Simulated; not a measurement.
# The complex V_N-Be_Ga in GaN (F-43m) at charge +3

Aim: the structure, spin and electronic states of V_N-Be_Ga in GaN (F-43m) with charge +3. The model is a cell of 54 host atoms with 1 site emptied and Be put on another atom's site.

Program: an electronic-structure code. Level of theory: plane-wave PAW DFT, r2SCAN; relaxation and single points of a defect supercell at fixed charge in a uniform background. Results are calculated unless marked as measured.

**1. Set-up**

The cell holds 53 atoms: 26 Ga, 26 N and 1 Be. Its edges and angles: a = 9.542 Å, b = 9.542 Å, c = 9.542 Å, α = 60.0°, β = 60.0°, γ = 60.0°. It derives from GaN (space group F-43m). Nearest the centre at fractional (0.375, 0.542, 0.375): Be32 at 0.97 Å, N16 at 2.45 Å, N31 at 2.45 Å, Ga44 at 2.45 Å, N33 at 2.45 Å, Ga28 at 2.45 Å, Ga27 at 2.45 Å, N26 at 3.33 Å. The cell carries charge +3.

As a file:

```xyz
53
Lattice="0.0000 6.7473 6.7473 6.7473 0.0000 6.7473 6.7473 6.7473 0.0000" Properties=species:S:1:pos:R:3 pbc="T T T"
Ga    0.0000    0.0000    0.0000
N     1.1245    1.1245    1.1245
Ga    2.2491    2.2491    0.0000
N     3.3736    3.3736    1.1245
Ga    4.4982    4.4982    0.0000
N     5.6227    5.6227    1.1245
Ga    2.2491    0.0000    2.2491
N     3.3736    1.1245    3.3736
Ga    4.4982    2.2491    2.2491
N     5.6227    3.3736    3.3736
Ga    6.7473    4.4982    2.2491
N     7.8718    5.6227    3.3736
Ga    4.4982    0.0000    4.4982
N     5.6227    1.1245    5.6227
Ga    6.7473    2.2491    4.4982
N     7.8718    3.3736    5.6227
Ga    8.9964    4.4982    4.4982
N    10.1209    5.6227    5.6227
Ga    0.0000    2.2491    2.2491
N     1.1245    3.3736    3.3736
Ga    2.2491    4.4982    2.2491
N     3.3736    5.6227    3.3736
Ga    4.4982    6.7473    2.2491
N     5.6227    7.8718    3.3736
Ga    2.2491    2.2491    4.4982
N     3.3736    3.3736    5.6227
Ga    4.4982    4.4982    4.4982
Ga    6.7473    6.7473    4.4982
N     7.8718    7.8718    5.6227
Ga    4.4982    2.2491    6.7473
N     5.6227    3.3736    7.8718
Be    6.7473    4.4982    6.7473
N     7.8718    5.6227    7.8718
Ga    8.9964    6.7473    6.7473
N    10.1209    7.8718    7.8718
Ga    0.0000    4.4982    4.4982
N     1.1245    5.6227    5.6227
Ga    2.2491    6.7473    4.4982
N     3.3736    7.8718    5.6227
Ga    4.4982    8.9964    4.4982
N     5.6227   10.1209    5.6227
Ga    2.2491    4.4982    6.7473
N     3.3736    5.6227    7.8718
Ga    4.4982    6.7473    6.7473
N     5.6227    7.8718    7.8718
Ga    6.7473    8.9964    6.7473
N     7.8718   10.1209    7.8718
Ga    4.4982    4.4982    8.9964
N     5.6227    5.6227   10.1209
Ga    6.7473    6.7473    8.9964
N     7.8718    7.8718   10.1209
Ga    8.9964    8.9964    8.9964
N    10.1209   10.1209   10.1209
```

Screening for the image-charge correction: ε∞ = 6.00, ε0 = 10.56, computed on the host (DFPT, PBEsol, on the r2SCAN cell), and a cell off the functional's own equilibrium shifts the ionic part.

The cell's shortest repeat is 9.5 Å.

The total moment is held at 1 μB.

**2. Relaxing the atoms, r2SCAN**

Random displacements of about 0.05 Å break the site symmetry at the start, so that the relaxation can reach a distorted minimum if there is one. Forces are taken on a 2×2×2 shifted mesh. The cell holds 3 electrons fewer than the neutral one, with a uniform background that keeps it neutral on the whole. The electron count is odd, so at least one spin is unpaired; this run locks the moment at 1 μB.

qp3_M1.relax/input.yaml reads:

```yaml
crystal:
  lattice:
    - [0.0, 2.24909694, 2.24909694]
    - [2.24909694, 0.0, 2.24909694]
    - [2.24909694, 2.24909694, 0.0]
  atoms:
    - { symbol: Ga, position: [0.0, 0.0, 0.0] }
    - { symbol: "N", position: [0.25, 0.25, 0.25] }
  supercell: [3, 3, 3]
  defects: [{ vacancy: 27 }, { substitution: { at: 32, symbol: Be } }]
total_charge: 3
basis:
  ecutwfc: 500
  xc_grid: 2
hamiltonian:
  xc: r2scan
  pseudopotentials: { kind: paw, paw: { folder: soft_1 } }
kpoints:
  mp_grid: { grid: [2, 2, 2], shift: [0.5, 0.5, 0.5] }
magnetization:
  spin_polarized: true
  initial_magnetization: 1
  spin_locking: { lock_magnetization: hard }
scf:
  occupations: { method: fixed }
  max_iter: 80
output:
  forces: true
  charged_corrections:
    epsilon: 6.0
    static_epsilon: 10.56
    defect_position: [0.375, 0.541667, 0.375]
relax:
  f_tol: 0.02
  max_steps: 80
  random_displacement: { amplitude: 0.05, seed: 8913 }
checkpoint:
  write: "../qp3_M1.relax.run"
  compress: false
  write_wavefunctions: true
  write_every: 100000
```

Started as:

```bash
dft run input.yaml --threads 8 --pin off --max-ram 15073MiB --backend cpu --events-out ev --progress --plain --runs-dir out
```

Numbers of over 12 decimals in the logs are rounded to 6 here.

The log of the run:

```text
[... repeated set-up lines and file paths are left out, and long positions are rounded to six places ...]
Warning: This run holds its total moment fixed (magnetization.spin_locking.lock_magnetization: hard) and mixes its density by anderson or broyden (scf.mixing.algorithm, typed or taken by auto). [...]
Engine: dft, aarch64-unknown-linux-gnu
Pseudopotentials: kind: paw
Pseudopotential: Ga, paw, valence charge 13, recommended cutoff 500 eV (meta_gga), soft_1/Ga.paw
Pseudopotential: N, paw, valence charge 5, recommended cutoff 500 eV (meta_gga), soft_1/N.paw
Pseudopotential: Be, paw, valence charge 2, recommended cutoff 500 eV (meta_gga), soft_1/Be.paw
Functional definition: r2SCAN
  parameter k0 = 0.174
  parameter k1 = 0.065
  parameter a1 = 4.9479
  exchange = r2scan_x(k0 = k0, k1 = k1, a1 = a1)
  correlation = r2scan_c
Crystal: 53 atoms, lattice volume = 614.353 Å³
Basis set: ecut = 500 eV, 15593 PW (Γ), exchange–correlation on 144×144×144 points (8 copies of the dense FFT grid, shifted against one another)
Bands: 287, of which v1, the nominal top of the filled ones, is band 234 counted from 1 (233 counted from 0)
Symmetry: 1 space group operations
k-points: 4 of 8 (time reversal used)
Non-local potential: Ga, projectors of the file, l = 0: 2, l = 1: 2, l = 2: 3, l = 3: 1
Non-local potential: N, projectors of the file, l = 0: 2, l = 1: 2, l = 2: 1
Non-local potential: Be, projectors of the file, l = 0: 2, l = 1: 2, l = 2: 1
PAW form: soft (Blöchl's): semilocal exchange-correlation on the pseudo side does not see the compensation charge
PAW frozen core: Ga, regenerated for the run's functional (the file was generated under x = pbe(κ = 0.804, μ = 0.219515), c = pbe(β = 0.066725))
PAW frozen core: N, regenerated for the run's functional (the file was generated under x = pbe(κ = 0.804, μ = 0.219515), c = pbe(β = 0.066725))
PAW frozen core: Be, regenerated for the run's functional (the file was generated under x = pbe(κ = 0.804, μ = 0.219515), c = pbe(β = 0.066725))
PAW one-centre angular grid: Ga, 590 points (default); XC on 160 Gauss nodes
PAW one-centre angular grid: N, 302 points (default); XC on 160 Gauss nodes
PAW one-centre angular grid: Be, 302 points (default); XC on 224 Gauss nodes
Initial density: superposition of atomic densities (chi_scale 0.1, normalization cell, long waves kept (reshape's long-wave potential 0.18 eV rms))
Starting moments: Σ|m| = 1 μB on 53 of 53 sites
Initial wavefunctions: pseudopotential atomic-orbital guess
Functional: x = r2scan, c = r2scan; τ floored in thin density (d = 2e-4 eV/Å³)
SCF iter   1: F=—  HF=-108723.039503 eV  |F-HF|=—  |Δ(HF+E_count)|=         —  Δρ=6.72e-2 (↑6.57e-2 ↓6.72e-2)  dr2=8.25e1  dr2_τ=1.73e0  dr2_m=8.34e-2  M=1.000 μB ∫|m|=1.042 μB  β_m=1.20  ethr=3.10e-3  ⟨swp⟩=4.0  Hψ=6017  notcnv=0  defer=390
preconditioner: auto → Resta (q_TF=auto, 2.606 Å⁻¹)  ε∞=4.2  [insulator: Δε(μ)=0.022 eV  Ē_g=18.087 eV  n_scr=168 (ndim 8)  ℏωp=32.4 eV  f_vac=0.000  ε∞_Penn≈4.2]
spin=Collinear: Resta preconditioning applied to the charge; magnetization (m = ρ↑ − ρ↓) channel mixes plain (no charge-response kernel on spin).
SCF iter   2: F=—  HF=-108707.110846 eV  |F-HF|=—  |Δ(HF+E_count)|=    1.59e1  Δρ=4.17e-2 (↑4.17e-2 ↓4.09e-2)  dr2=2.77e1  dr2_τ=1.10e-1  dr2_m=4.43e-3  M=1.000 μB ∫|m|=1.169 μB  β_m=1.20  ethr=3.10e-3  ⟨swp⟩=2.0  Hψ=4378  notcnv=0  defer=404  κ⁻¹=1.0e0(r=1)
SCF iter   3: F=—  HF=-108703.538799 eV  |F-HF|=—  |Δ(HF+E_count)|=    3.57e0  Δρ=1.84e-2 (↑1.77e-2 ↓1.84e-2)  dr2=5.66e0  dr2_τ=2.71e-2  dr2_m=1.63e-2  M=1.000 μB ∫|m|=1.253 μB  β_m=1.20  ethr=3.10e-3  ⟨swp⟩=2.4  Hψ=3770  notcnv=0  defer=408  κ⁻¹=6.9e-2(r=2)
SCF iter   4: F=—  HF=-108703.005830 eV  |F-HF|=—  |Δ(HF+E_count)|=   5.33e-1  Δρ=1.21e-2 (↑1.21e-2 ↓1.20e-2)  dr2=2.24e0  dr2_τ=1.72e-2  dr2_m=5.20e-3  M=1.000 μB ∫|m|=1.218 μB  β_m=1.20  ethr=1.21e-3  ⟨swp⟩=2.0  Hψ=2510  notcnv=0  defer=412  κ⁻¹=3.9e-2(r=3)
SCF iter   5: F=—  HF=-108702.706007 eV  |F-HF|=—  |Δ(HF+E_count)|=   3.00e-1  Δρ=4.66e-3 (↑4.63e-3 ↓4.66e-3)  dr2=3.98e-1  dr2_τ=3.97e-3  dr2_m=1.35e-3  M=1.000 μB ∫|m|=1.281 μB  β_m=1.20  ethr=4.80e-4  ⟨swp⟩=3.0  Hψ=3775  notcnv=0  defer=412  κ⁻¹=5.0e-3(r=4)
SCF iter   6: F=—  HF=-108702.758063 eV  |F-HF|=—  |Δ(HF+E_count)|=   5.21e-2  Δρ=2.46e-3 (↑2.38e-3 ↓2.46e-3)  dr2=7.71e-2  dr2_τ=5.65e-4  dr2_m=1.32e-4  M=1.000 μB ∫|m|=1.331 μB  β_m=1.20  ethr=8.52e-5  ⟨swp⟩=3.0  Hψ=3788  notcnv=0  defer=412  κ⁻¹=8.8e-4(r=5)
SCF iter   7: F=—  HF=-108702.799532 eV  |F-HF|=—  |Δ(HF+E_count)|=   4.15e-2  Δρ=1.71e-3 (↑1.71e-3 ↓1.68e-3)  dr2=3.18e-2  dr2_τ=1.46e-4  dr2_m=2.04e-5  M=1.000 μB ∫|m|=1.341 μB  β_m=1.20  ethr=1.65e-5  ⟨swp⟩=3.0  Hψ=3659  notcnv=0  defer=412  κ⁻¹=1.4e-4(r=6)
SCF iter   8: F=—  HF=-108702.816786 eV  |F-HF|=—  |Δ(HF+E_count)|=   1.73e-2  Δρ=4.06e-4 (↑3.90e-4 ↓4.06e-4)  dr2=3.00e-3  dr2_τ=2.78e-5  dr2_m=4.64e-5  M=1.000 μB ∫|m|=1.347 μB  β_m=1.20  ethr=6.81e-6  ⟨swp⟩=2.5  Hψ=3697  notcnv=0  defer=412  κ⁻¹=3.1e-5(r=7)
SCF iter   9: F=—  HF=-108702.816471 eV  |F-HF|=—  |Δ(HF+E_count)|=   3.15e-4  Δρ=1.61e-4 (↑1.54e-4 ↓1.61e-4)  dr2=4.86e-4  dr2_τ=3.96e-6  dr2_m=7.34e-6  M=1.000 μB ∫|m|=1.352 μB  β_m=1.20  ethr=6.42e-7  ⟨swp⟩=2.8  Hψ=3826  notcnv=0  defer=412  κ⁻¹=9.5e-6(r=8)
SCF iter  10: F=—  HF=-108702.817060 eV  |F-HF|=—  |Δ(HF+E_count)|=   5.89e-4  Δρ=9.30e-5 (↑9.30e-5 ↓9.00e-5)  dr2=6.81e-5  dr2_τ=8.94e-7  dr2_m=2.01e-6  M=1.000 μB ∫|m|=1.350 μB  β_m=1.20  ethr=1.04e-7  ⟨swp⟩=2.0  Hψ=3642  notcnv=0  defer=412  κ⁻¹=3.2e-6(r=8)
SCF iter  11: F=—  HF=-108702.817317 eV  |F-HF|=—  |Δ(HF+E_count)|=   2.57e-4  Δρ=5.84e-5 (↑5.49e-5 ↓5.84e-5)  dr2=2.40e-5  dr2_τ=3.20e-7  dr2_m=6.99e-7  M=1.000 μB ∫|m|=1.348 μB  β_m=1.20  ethr=1.46e-8  ⟨swp⟩=2.0  Hψ=3772  notcnv=0  defer=412  κ⁻¹=5.0e-6(r=8)
SCF iter  12: F=—  HF=-108702.817429 eV  |F-HF|=—  |Δ(HF+E_count)|=   1.13e-4  Δρ=2.87e-5 (↑2.87e-5 ↓2.84e-5)  dr2=8.35e-6  dr2_τ=7.26e-8  dr2_m=7.26e-8  M=1.000 μB ∫|m|=1.345 μB  β_m=1.20  ethr=2.14e-9  ⟨swp⟩=4.0  Hψ=6638  notcnv=0  κ⁻¹=1.6e-6(r=8)
SCF iter  13: F=-108702.817453 eV  HF=-108702.817452 eV  |F-HF|=9.44e-7  |Δ(HF+E_count)|=   2.23e-5  Δρ=1.13e-5 (↑1.13e-5 ↓1.13e-5)  dr2=1.83e-6  dr2_τ=1.71e-8  dr2_m=2.25e-8  M=1.000 μB ∫|m|=1.344 μB  ethr=1.79e-9  ⟨swp⟩=3.0  Hψ=6064  notcnv=0
SCF 1 converged in 13 iterations: F = -108702.817453 eV  dr2 = 1.83e-6
  greatest PAW one-centre occupation: 0.994 electrons in one spin orbital (limit 2), on the Ga atom at site 47 (counted from 0), in its partial waves of l = 2
relax step   1: F+E_penalty+E_count = -108702.81745271 eV  Δ(F+E_penalty+E_count) = +0.000e0 eV  max|allowed force component| = 2.187e0 eV/Å  Δτ_max = 0.0000 Å  (13 SCF iters, dr2 threshold 1.00e-5 eV, accepted)
[... the SCF cycles and remarks between the steps are left out from here to the last step ...]
relax step   2: F+E_penalty+E_count = -108704.64150552 eV  Δ(F+E_penalty+E_count) = -1.824e0 eV  max|allowed force component| = 1.617e0 eV/Å  Δτ_max = 0.1949 Å  (9 SCF iters, dr2 threshold 1.00e-4 eV, accepted)
relax step   3: F+E_penalty+E_count = -108706.25184617 eV  Δ(F+E_penalty+E_count) = -1.610e0 eV  max|allowed force component| = 9.502e-1 eV/Å  Δτ_max = 0.1926 Å  (10 SCF iters, dr2 threshold 1.00e-4 eV, accepted)
relax step   4: F+E_penalty+E_count = -108706.71218450 eV  Δ(F+E_penalty+E_count) = -4.603e-1 eV  max|allowed force component| = 4.074e-1 eV/Å  Δτ_max = 0.2000 Å  (8 SCF iters, dr2 threshold 1.00e-4 eV, accepted)
relax step   5: F+E_penalty+E_count = -108706.74891024 eV  Δ(F+E_penalty+E_count) = -3.673e-2 eV  max|allowed force component| = 8.285e-2 eV/Å  Δτ_max = 0.0291 Å  (8 SCF iters, dr2 threshold 3.05e-5 eV, accepted)
relax step   6: F+E_penalty+E_count = -108706.74898852 eV  Δ(F+E_penalty+E_count) = -7.828e-5 eV  max|allowed force component| = 8.400e-2 eV/Å  Δτ_max = 0.0118 Å  (9 SCF iters, dr2 threshold 4.29e-7 eV, accepted)
relax step   7: F+E_penalty+E_count = -108706.75278599 eV  Δ(F+E_penalty+E_count) = -3.797e-3 eV  max|allowed force component| = 9.525e-3 eV/Å  Δτ_max = 0.0046 Å  (8 SCF iters, dr2 threshold 4.41e-7 eV, accepted)
iter 1 solved again at ethr=9.70e-12 eV; its pass at ethr=3.10e-3 eV (dr2=4.53e-8 eV) is discarded
SCF iter   1: F=—  HF=-108706.752786 eV  |F-HF|=—  |Δ(HF+E_count)|=         —  Δρ=1.91e-6 (↑1.91e-6 ↓1.65e-6)  dr2=4.54e-8  dr2_τ=3.27e-10  dr2_m=5.98e-10  M=1.000 μB ∫|m|=1.235 μB  β_m=1.20  ethr=9.70e-12  ⟨swp⟩=1.0  Hψ=5768  notcnv=0  defer=377
SCF iter   2: F=-108706.752786 eV  HF=-108706.752786 eV  |F-HF|=1.30e-7  |Δ(HF+E_count)|=   1.26e-7  Δρ=1.47e-6 (↑1.40e-6 ↓1.47e-6)  dr2=2.79e-8  dr2_τ=1.56e-10  dr2_m=3.08e-11  M=1.000 μB ∫|m|=1.235 μB  ethr=9.70e-12  ⟨swp⟩=1.9  Hψ=5748  notcnv=0
SCF 8 converged in 2 iterations: F = -108706.752786 eV  dr2 = 2.79e-8
relax step   8: F+E_penalty+E_count = -108706.75278601 eV  Δ(F+E_penalty+E_count) = -2.039e-8 eV  max|allowed force component| = 9.553e-3 eV/Å  Δτ_max = 0.0000 Å  (2 SCF iters, accepted)
NSCF: frozen V_eff on 4 k-points
the band table was solved once a step of the walk had ended and its energy, with any forces and stress, was formed, with the checks that follow a solve (9051 applications of the Hamiltonian). They found nothing against the state; [...]
iter 1 solved again at ethr=5.97e-12 eV; its pass at ethr=3.10e-3 eV (dr2=2.79e-8 eV) is discarded
SCF iter   1: F=—  HF=-108706.752786 eV  |F-HF|=—  |Δ(HF+E_count)|=         —  Δρ=1.47e-6 (↑1.40e-6 ↓1.47e-6)  dr2=2.79e-8  dr2_τ=1.56e-10  dr2_m=3.09e-11  M=1.000 μB ∫|m|=1.235 μB  β_m=1.20  ethr=5.97e-12  ⟨swp⟩=1.0  Hψ=6400  notcnv=0
SCF iter   2: F=-108706.752786 eV  HF=-108706.752786 eV  |F-HF|=7.07e-8  |Δ(HF+E_count)|=   6.95e-8  Δρ=1.20e-6 (↑1.20e-6 ↓1.18e-6)  dr2=1.81e-8  dr2_τ=9.10e-11  dr2_m=3.05e-12  M=1.000 μB ∫|m|=1.235 μB  ethr=5.97e-12  ⟨swp⟩=2.9  Hψ=4303  notcnv=0
SCF 9 converged in 2 iterations: F = -108706.752786 eV  dr2 = 1.81e-8
NSCF: frozen V_eff on 4 k-points
the band table was solved once a step of the walk had ended and its energy, with any forces and stress, was formed, with the checks that follow a solve (6920 applications of the Hamiltonian). They found nothing against the state; [...]
SCF converged after 2 iterations
Stability not checked: this state was not tested for a lower state beside it, because the mixer in use, unlike msr1, does not test its closes by its own steps (another_mixer; see scf.mixing.algorithm and scf.lower_state_search)
Magnetization: 1.0000 μB (234.0000 up, 233.0000 down)
Absolute magnetization: 1.2361 μB (∫|ρ↑−ρ↓|, with the PAW one-centre terms)
Spin contamination: 0.0015 ħ² per cell (⟨S²⟩ above its minimum at these occupations)
Per-site moments (μB) at R_I (Å): [(0.00161171, 0.801037), (0.031758, 0.801745), (0.000566087, 0.801554), [... 50 left out ...]
Free energy (F): -108706.752786 eV
Harris-Foulkes:  -108706.752786 eV  (|F-HF|=7.07e-8)
Internal energy: -108706.752786 eV  (E = F + TS)
E sigma→0 (E₀):  -108706.752786 eV
Fermi energy:    8.931216 (↑ 8.846833, ↓ 8.931216) eV
--- Per-component energies (eV) ---
  E_band       = -587.985863
  E_kinetic    = 6221.816128
  E_local      = -39263.836331  (includes V_loc(G=0)·N_el)
  E_nonlocal   = -1383.549389
  E_hartree    = 24495.530652
  E_xc         = -2998.524098
  E_vxc        = -3616.331521  (∫ρ·V_xc dr)
  E_paw        = -55723.319220  (= ΣΔE_a)
  E_vpaw       = -11734.647897  (= ΣTr[D̂ρ^β])
  E_aug_tail   = 0.000530  (compensation charges beyond the density's cutoff)
  E_vtau       = 197.499896  (kinetic-family band-sum trace: ∫τ·v_τ [+ j·A + Jᵃ·Aᵃ] dr)
  E_ewald      = -40037.110647
  E_core_change = -17.760411  (= ΣΔE_core)
  E_smearing   = -0.000000  (= −TS)
  E_closure    = -0.000000  (closes the sum)
  E_deformation_potential = 52.923827  (in the stress; not in F)
  Σ components = -108706.752786   (vs F -108706.752786, Δ=0.00e0)
--- Forces (eV/Å), atoms counted from 1 ---
  atom   1  Ga     0.00119201    -0.00169281    -0.00071533
  atom   2  N     -0.00043467     0.00103206     0.00074105
  [... 7 atoms left out ...]
  atom  10  N     -0.00014252     0.00490553    -0.00233102
  [... 5 atoms left out ...]
  atom  16  N      0.00478444    -0.00010294     0.00355979
  [... 9 atoms left out ...]
  atom  26  N     -0.00059608    -0.00182156     0.00147125
  atom  27  Ga     0.00083428    -0.00705327     0.00325725
  atom  28  Ga    -0.00007211    -0.00077454    -0.00160173
  [... 2 atoms left out ...]
  atom  31  N      0.00663938    -0.00097222     0.00192541
  atom  32  Be    -0.00383621    -0.00580442     0.00294582
  atom  33  N      0.00771924    -0.00234525     0.00147951
  [... 10 atoms left out ...]
  atom  44  Ga    -0.00249945    -0.00266377     0.00175791
  [... 3 atoms left out ...]
  atom  48  Ga     0.00146367     0.00186790     0.00726772
  [... 5 atoms left out ...]
  max |Σ_I F_I| component: 2.67e-3 eV/Å
--- Charged-cell corrections in eV (Makov–Payne, q = +3.000 e, ε = 10.560) ---
  F (periodic)     = -108706.752786  (uncorrected; the corrections below are reported, never added to it)
  E_corr1          = +2.084814  (monopole, q²α_M/2εL)
  F Makov-Payne    = -108704.667972  (F + E_corr1; no measured alignment; for a localised charge, not one spread in a band: unchecked)
  no potential alignment in this run, which stands beside a crystal: run the host's input off dft write-host-input, and read the two finished runs by dft place-levels (neither reads a slab, a wire or a sheet, whose cell leaves a vacuum)
--- Band table (eV; the first three rows and the last of 8) ---
  k-point 0 ↑: bands = ["-7.7296", "-7.3610", "-7.2774", "-7.1737", [... 279 left out ...] "18.4398", "18.4443", "18.5952", "18.7482"]
  k-point 1 ↑: bands = ["-7.5799", "-7.4484", "-7.3687", "-7.1795", [... 279 left out ...] "18.1307", "18.2948", "18.4887", "18.7724"]
  [... further k-points left out ...]
--- Relaxed structure (8 steps of the walk, 8 accepted, 0 SCFs on fresh bases) ---
  F+E_penalty+E_count = -108706.75278601 eV   max|allowed force component| = 9.553e-3 eV/Å
  atoms:
    - { symbol: Ga, position: [0.000973, 0.000351, -0.000286] }
    - { symbol: N, position: [0.083568, 0.085451, 0.082324] }
    [... 7 atoms left out ...]
    - { symbol: N, position: [0.083993, 0.418367, 0.417571] }
    [... 5 atoms left out ...]
    - { symbol: N, position: [0.101973, 0.745329, 0.409678] }
    [... 9 atoms left out ...]
    - { symbol: N, position: [0.418819, 0.418344, 0.082817] }
    - { symbol: Ga, position: [0.319847, 0.315846, 0.318658] }
    - { symbol: Ga, position: [0.319797, 0.315945, 0.712888] }
    [... 2 atoms left out ...]
    - { symbol: N, position: [0.410960, 0.745331, 0.100725] }
    - { symbol: Be, position: [0.315492, 0.723709, 0.314312] }
    - { symbol: N, position: [0.410998, 0.745382, 0.409715] }
    [... 10 atoms left out ...]
    - { symbol: Ga, position: [0.714108, 0.315935, 0.318568] }
    [... 3 atoms left out ...]
    - { symbol: Ga, position: [0.661786, 0.670261, 0.003720] }
    [... 5 atoms left out ...]
```

Wall time 8.3 min (8 threads of Arm Neoverse V2, shared host); peak memory 9.4 GiB; 60 min of CPU time.

Step by step:

```
step  energy less that of the first step (eV)  largest force component (eV/Å)
   1                                   0.0000                          2.1869
   2                                  -1.8241                          1.6175
   3                                  -3.4344                          0.9502
   4                                  -3.8947                          0.4074
   5                                  -3.9315                          0.0828
   6                                  -3.9315                          0.0840
   7                                  -3.9353                          0.0095
   8                                  -3.9353                          0.0096
```

The atoms that moved most (Å, from the sites as typed, ahead of the random displacement, the mean shift of all atoms taken out):

```csv
atom,dx,dy,dz,length
Be32,0.259,-0.255,0.259,0.447
Ga27,-0.214,-0.197,-0.215,0.362
Ga28,0.197,0.214,-0.214,0.361
Ga44,-0.214,0.214,0.197,0.361
N33,-0.075,-0.092,-0.075,0.141
N16,-0.076,0.072,0.089,0.137
N31,0.089,0.072,-0.076,0.137
Ga30,0.054,0.020,0.016,0.060
```

The largest force component ends at 0.0096 eV/Å, within the tolerance of 0.02 eV/Å. The energy fell by 3.94 eV, counted from the randomly displaced start.

The atoms nearest to the centre after the run:

```csv
atom,distance (Å)
Be32,1.418
N16,2.322
N31,2.330
N33,2.331
Ga27,2.790
Ga28,2.794
Ga44,2.801
Ga15,3.277
Ga30,3.282
Ga17,3.284
Ga34,3.294
Ga48,3.296
Ga50,3.300
N10,3.305
N12,3.307
N26,3.310
```

(Part 1 of 2 ends here.)

[Logs are printed without paths, hosts, clocks, repeated set-up lines and the standing remarks that a program may print on its own settings, such as how far it seeks lower states.]

[Hosts, paths, dates, database ids (printed as entryN), source tags and the programs' standing remarks are cut or masked in the printed files.]

[A defect's name tells the site on which it was built; relaxed atoms can leave that site.]

[For some hosts the program warned that the k-mesh of the response run may be too coarse for force constants and the static dielectric constant; such warnings are not shown here.]
